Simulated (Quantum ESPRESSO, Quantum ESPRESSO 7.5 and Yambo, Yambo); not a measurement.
## AgBr (Bromargyrite): Bethe-Salpeter spectra with Yambo

Wanted: excitons and ε₂ of AgBr (Bromargyrite), with cost.

Calculated with Quantum ESPRESSO 7.5 and Yambo 5.3.0; PBE and many-body steps on it, plane waves.

## 1. The structure

It takes space group Fm-3m (No. 225, cubic). The conventional cell has a = 5.774 Å, b = 5.774 Å, c = 5.774 Å, α = 90.00°, β = 90.00°, γ = 90.00°. Nearest to Ag lie 6 Br at 2.89 Å. Nearest to Br lie 6 Ag at 2.89 Å. Farther neighbours and most contacts between anions are not listed.

The cell and positions come from the Crystallography Open Database and are kept as given unless a step says otherwise.

## 2. Empty states on the mesh, 4×4×4 mesh, 127 bands

This step: Quantum ESPRESSO 7.5; DFT, PBE, plane waves, norm-conserving pseudopotentials.

The sums over transitions need many empty states on a uniform mesh; this step solves for them.

pw.in

```
&control
  calculation = 'nscf'
  prefix = 'x'
  outdir = 'o'
  pseudo_dir = 'pseudo'
/
&system
  ibrav = 0
  nat = 2
  ntyp = 2
  ecutwfc = 76.0
  nbnd = 127
  force_symmorphic = .true.
/
&electrons
  conv_thr = 1e-9
  electron_maxstep = 80
  diago_full_acc = .true.
  diago_thr_init = 5e-6
/
ATOMIC_SPECIES
  Ag 107.87 Ag.upf
  Br 79.904 Br.upf
CELL_PARAMETERS angstrom
  0.0000000000 2.8872500000 2.8872500000
  2.8872500000 0.0000000000 2.8872500000
  2.8872500000 2.8872500000 0.0000000000
ATOMIC_POSITIONS crystal
  Ag 0.0000000000 0.0000000000 0.0000000000
  Br 0.5000000000 0.5000000000 0.5000000000
K_POINTS automatic
  4 4 4 0 0 0
```

On the command line:

```console
$ OMP_NUM_THREADS=1 mpirun -n 4 pw.x -nk 4 -in pw.in > pw.out
```

Log:

```text
Program PWSCF v.7.5 starts

     This program is part of the open-source Quantum ESPRESSO suite
     for quantum simulation of materials; please cite
         "P. Giannozzi et al., J. Phys.:Condens. Matter 21 395502 (2009);
         "P. Giannozzi et al., J. Phys.:Condens. Matter 29 465901 (2017);
         "P. Giannozzi et al., J. Chem. Phys. 152 154105 (2020);
     in publications or presentations arising from this work. More details at

     Atomic positions and unit cell read from directory:
     o/x.save/

     Message from routine setup:
[...]
66.0470  66.8333  67.2346  67.8987  68.3265  68.3265  70.0729  70.0729
     [... 4 further rows ...]
    95.2576  95.3623  95.4875  95.4875  96.9236  96.9236  97.4245  97.4245
    98.2238  98.2238  98.8379  99.1181  99.6655 100.1354 101.9181

          k = 0.3536 0.0000 0.0000 (  3615 PWs)   bands (ev):

     [... further k-points ...]

     highest occupied, lowest unoccupied level (ev):     9.3930   10.0695

     XML data file, pseudopotentials, collected wavefunctions

=------------------------------------------------------------------------------=
   JOB DONE.
=------------------------------------------------------------------------------=
```

The job ended after 8.3 s (4 MPI ranks of Arm Neoverse V1, shared host; peak memory 0.35 GiB; 33 s of CPU time).

This step gave:

- gap: 0.6765 eV
- k of the valence top: 0, 0, -0.5
- k of the conduction bottom: 0, 0, 0
- least direct gap: 2.544 eV
- k points computed: 8
- lowest point of the top converged band, above the valence top: 89.1805 eV

On this mesh the gap is 0.676 eV.

The density comes from a self-consistent run that is not shown.

## 3. Conversion and set-up

This step: Yambo 5.3.0; conversion and set-up on PBE, plane waves, norm-conserving pseudopotentials.

The states are converted to the many-body program's format and the q mesh is built.

On the command line:

```console
$ (cd o/x.save; p2y > p2y.log; mv SAVE ../..); yambo > setup.log
```

Log:

```text
 Yambo, version 5.3.0

 [02] CORE Variables Setup
 =========================

  [02.01] Unit cells
  ==================

  Cell kind             :  FCC
  Atoms in the cell     :  Ag  Br
  number of Ag atoms    :  1
  number of Br atoms    :  1

  List of atomic masses
  Mass of Ag    :  107.8700
  Mass of Br    :  79.90400

  List of atomic coordinates    : [cc]
  Ag1       :  0.000000  0.000000  0.000000  order 1
  Br1       :  5.456112  5.456112  5.456112  order 2

  Alat factors          :  5.456112  5.456112  5.456112 [a.u.]
  Direct lattice volume :  324.8477 [a.u.]
[...]
==========================================

 IBZ Q-points                                      :   8
 BZ  Q-points                                      :   64

 K/Q-points units:
 rlu = crystal or reduced units; cc = cartesian coordinates; iku = interal k-units

 Q [1]          [rlu]:  0.000000  0.000000  0.000000
 Q [2]          [rlu]:  0.87369E-17  0.87369E-17  0.25000
 Q [3]          [rlu]: -0.17474E-16 -0.17474E-16 -0.50000
[...]
Q [7]          [rlu]: -0.74416E-17 -0.50000     -0.50000
 Q [8]          [rlu]:  0.250000 -0.500000 -0.250000

  [03.01] X indexes
  =================

   [03.01.01] Sigma indexes
   ========================

 [06] Game Over & Game summary
```

## 4. Screening and self-energy, 4×4×4 mesh, 127 bands, screening to 163.3 eV

G0W0 replaces the xc potential by the self-energy, built once from these orbitals. Only a window of levels is corrected, while the sums run over the empty bands that the input names.

This step: G0W0 on PBE, plane waves, norm-conserving pseudopotentials.

gw1.in

```
HF_and_locXC
gw0
dyson
ppa
em1d
rim_cut
RandQpts= 1000000
RandGvec= 1 RL
EXXRLvcs= 76 Ry
VXCRLvcs= 304 Ry
Chimod= "HARTREE"
% BndsRnXp
 1 | 127 |
%
NGsBlkXp= 12 Ry
% LongDrXp
 1 | 1 | 1 |
%
% GbndRnge
 1 | 127 |
%
DysSolver= "n"
ExtendOut
PPAPntXp= 27.21138 eV
% QPkrange
 3 | 3 | 17 | 20 |
 1 | 1 | 17 | 20 |
%
```

On the command line:

```console
$ OMP_NUM_THREADS=1 mpirun -n 4 yambo -F gw1.in -J gw1 -C gw1 > gw1.log
```

Log:

```text
 Yambo, version 5.3.0

 [02] CORE Variables Setup
 =========================

  [... cell, symmetries and grids as in the set-up ...]

  [02.05] Energies & Occupations
  ==============================

  [X] === General ===
  [X] Electronic Temperature                        :  0.000000  0.000000 [eV K]
  [X] Bosonic    Temperature                        :  0.000000  0.000000 [eV K]
  [X] Finite Temperature mode                       : no
  [X] El. density                                   :  0.74786E+24 [cm-3]
[...]
QP @ state[ 1 ] b range                          :  17  20
   QP @ state[ 2 ] K range                          :  3  3
   QP @ state[ 2 ] b range                          :  17  20
   GF energies kind                                 : Perdew, Burke & Ernzerhof(X)+Perdew, Burke & Ernzerhof(C)
   GF WF`s kind                                     : Perdew, Burke & Ernzerhof(X)+Perdew, Burke & Ernzerhof(C)
   Xs energies kind                                 : Perdew, Burke & Ernzerhof(X)+Perdew, Burke & Ernzerhof(C)
   Xs WF`s kind                                     : Perdew, Burke & Ernzerhof(X)+Perdew, Burke & Ernzerhof(C)

 [11] Game Over & Game summary
```

This step gave:

```yaml
g0w0_gap_on_the_points_computed: 2.041 eV
starting_gap_on_the_mesh: 0.6765 eV
k_of_the_valence_top: 0, 0, -0.5
k_of_the_conduction_bottom: 0, 0, 0
least_direct_g0w0_gap_on_the_computed_points: 4.431 eV
```

The gap on the mesh goes from 0.68 eV to 2.04 eV, a correction of +1.36 eV.

The gap opens by 1.365 eV; the next steps shift the empty bands rigidly by 1.886 eV, the correction at the start's least direct gap. The exciton steps add spin-orbit coupling, which this shift does not hold.

## 5. Empty states on the mesh, 4×4×4 mesh, 58 bands

This step: Quantum ESPRESSO 7.5; DFT, PBE with spin-orbit coupling, plane waves, norm-conserving pseudopotentials.

Changes to pw.in since step 2:

```diff
@@ -11,4 +11,6 @@
   ecutwfc = 76.0
-  nbnd = 127
+  nbnd = 58
   force_symmorphic = .true.
+  noncolin = .true.
+  lspinorb = .true.
 /
```

On the command line:

```console
$ OMP_NUM_THREADS=1 mpirun -n 4 pw.x -nk 4 -in pw.in > pw.out
```

Log:

```text
[banner, memory and clock lines left out]
Program PWSCF v.7.5 starts

     Atomic positions and unit cell read from directory:
     o/x.save/

     Message from routine setup:
     using ibrav=0 with symmetry is DISCOURAGED, use correct ibrav instead

     G-vector sticks info

     bravais-lattice index     =            0
     lattice parameter (alat)  =       7.7161  a.u.
     unit-cell volume          =     324.8477 (a.u.)^3
     number of atoms/cell      =            2
     number of atomic types    =            2
     number of electrons       =        36.00
[...]
26.7180  26.7180

          k = 0.1768 0.1768-0.1768 (  3647 PWs)   bands (ev):

[...]
27.9290  27.9290

          k =-0.3536-0.3536 0.3536 (  3648 PWs)   bands (ev):

[...]
16.0961  16.0961  16.3072  16.3072  21.6135  21.6135  22.6103  22.6103
    22.6714  22.6714  23.8351  23.8351  25.7891  25.7891  25.7977  25.7977
    31.0262  31.0265

          k = 0.3536 0.0000 0.0000 (  3615 PWs)   bands (ev):

     [... further k-points ...]

     highest occupied, lowest unoccupied level (ev):     9.4861   10.0773

     XML data file, pseudopotentials, collected wavefunctions
```

Elapsed: 6 s, on 4 MPI ranks; peak memory 0.38 GiB; 24 s of CPU time.

This step gave:

* gap: 0.5912 eV
* k of the valence top: 0, 0, -0.5
* k of the conduction bottom: 0, 0, 0
* least direct gap: 2.367 eV
* k points computed: 8
* lowest point of the top converged band, above the valence top: 17.23 eV

On this mesh the gap is 0.591 eV.

The density comes from a self-consistent run that is not shown, made with spin-orbit coupling and fully relativistic files.

## 6. Conversion and set-up

This step: Yambo 5.3.0; conversion and set-up on PBE with spin-orbit coupling, plane waves, norm-conserving pseudopotentials.

On the command line:

```console
$ (cd o/x.save; p2y > p2y.log; mv SAVE ../..); yambo > setup.log
```

Log:

```text
 Yambo, version 5.3.0

 [02] CORE Variables Setup
 =========================

  [02.01] Unit cells
  ==================

  Cell kind             :  FCC
  Atoms in the cell     :  Ag  Br
  number of Ag atoms    :  1
  number of Br atoms    :  1

  List of atomic masses
  Mass of Ag    :  107.8700
  Mass of Br    :  79.90400

  List of atomic coordinates    : [cc]
  Ag1       :  0.000000  0.000000  0.000000  order 1
  Br1       :  5.456112  5.456112  5.456112  order 2

  Alat factors          :  5.456112  5.456112  5.456112 [a.u.]
  Direct lattice volume :  324.8477 [a.u.]
[...]
==========================================

 IBZ Q-points                                      :   8
 BZ  Q-points                                      :   64

 K/Q-points units:
 rlu = crystal or reduced units; cc = cartesian coordinates; iku = interal k-units

 Q [1]          [rlu]:  0.000000  0.000000  0.000000
 Q [2]          [rlu]:  0.87369E-17  0.87369E-17  0.25000
 Q [3]          [rlu]: -0.17474E-16 -0.17474E-16 -0.50000
[...]
Q [7]          [rlu]: -0.74416E-17 -0.50000     -0.50000
 Q [8]          [rlu]:  0.250000 -0.500000 -0.250000

  [03.01] X indexes
  =================

   [03.01.01] Sigma indexes
   ========================

 [06] Game Over & Game summary
```

(Part 1 of 3 ends here.)

[Paths, hosts, dates, memory and timing lines, banners, echoed tables and standing remarks are left out of the program output.]

[Logs are printed without paths, hosts, clocks, repeated set-up lines and the standing remarks that a program may print on its own settings, such as how far it seeks lower states.]

[Runs of the session that timed out or met a known fault of the program may be left out.]

[Hosts, paths, dates, database ids (printed as entryN), source tags and the programs' standing remarks are cut or masked in the printed files.]
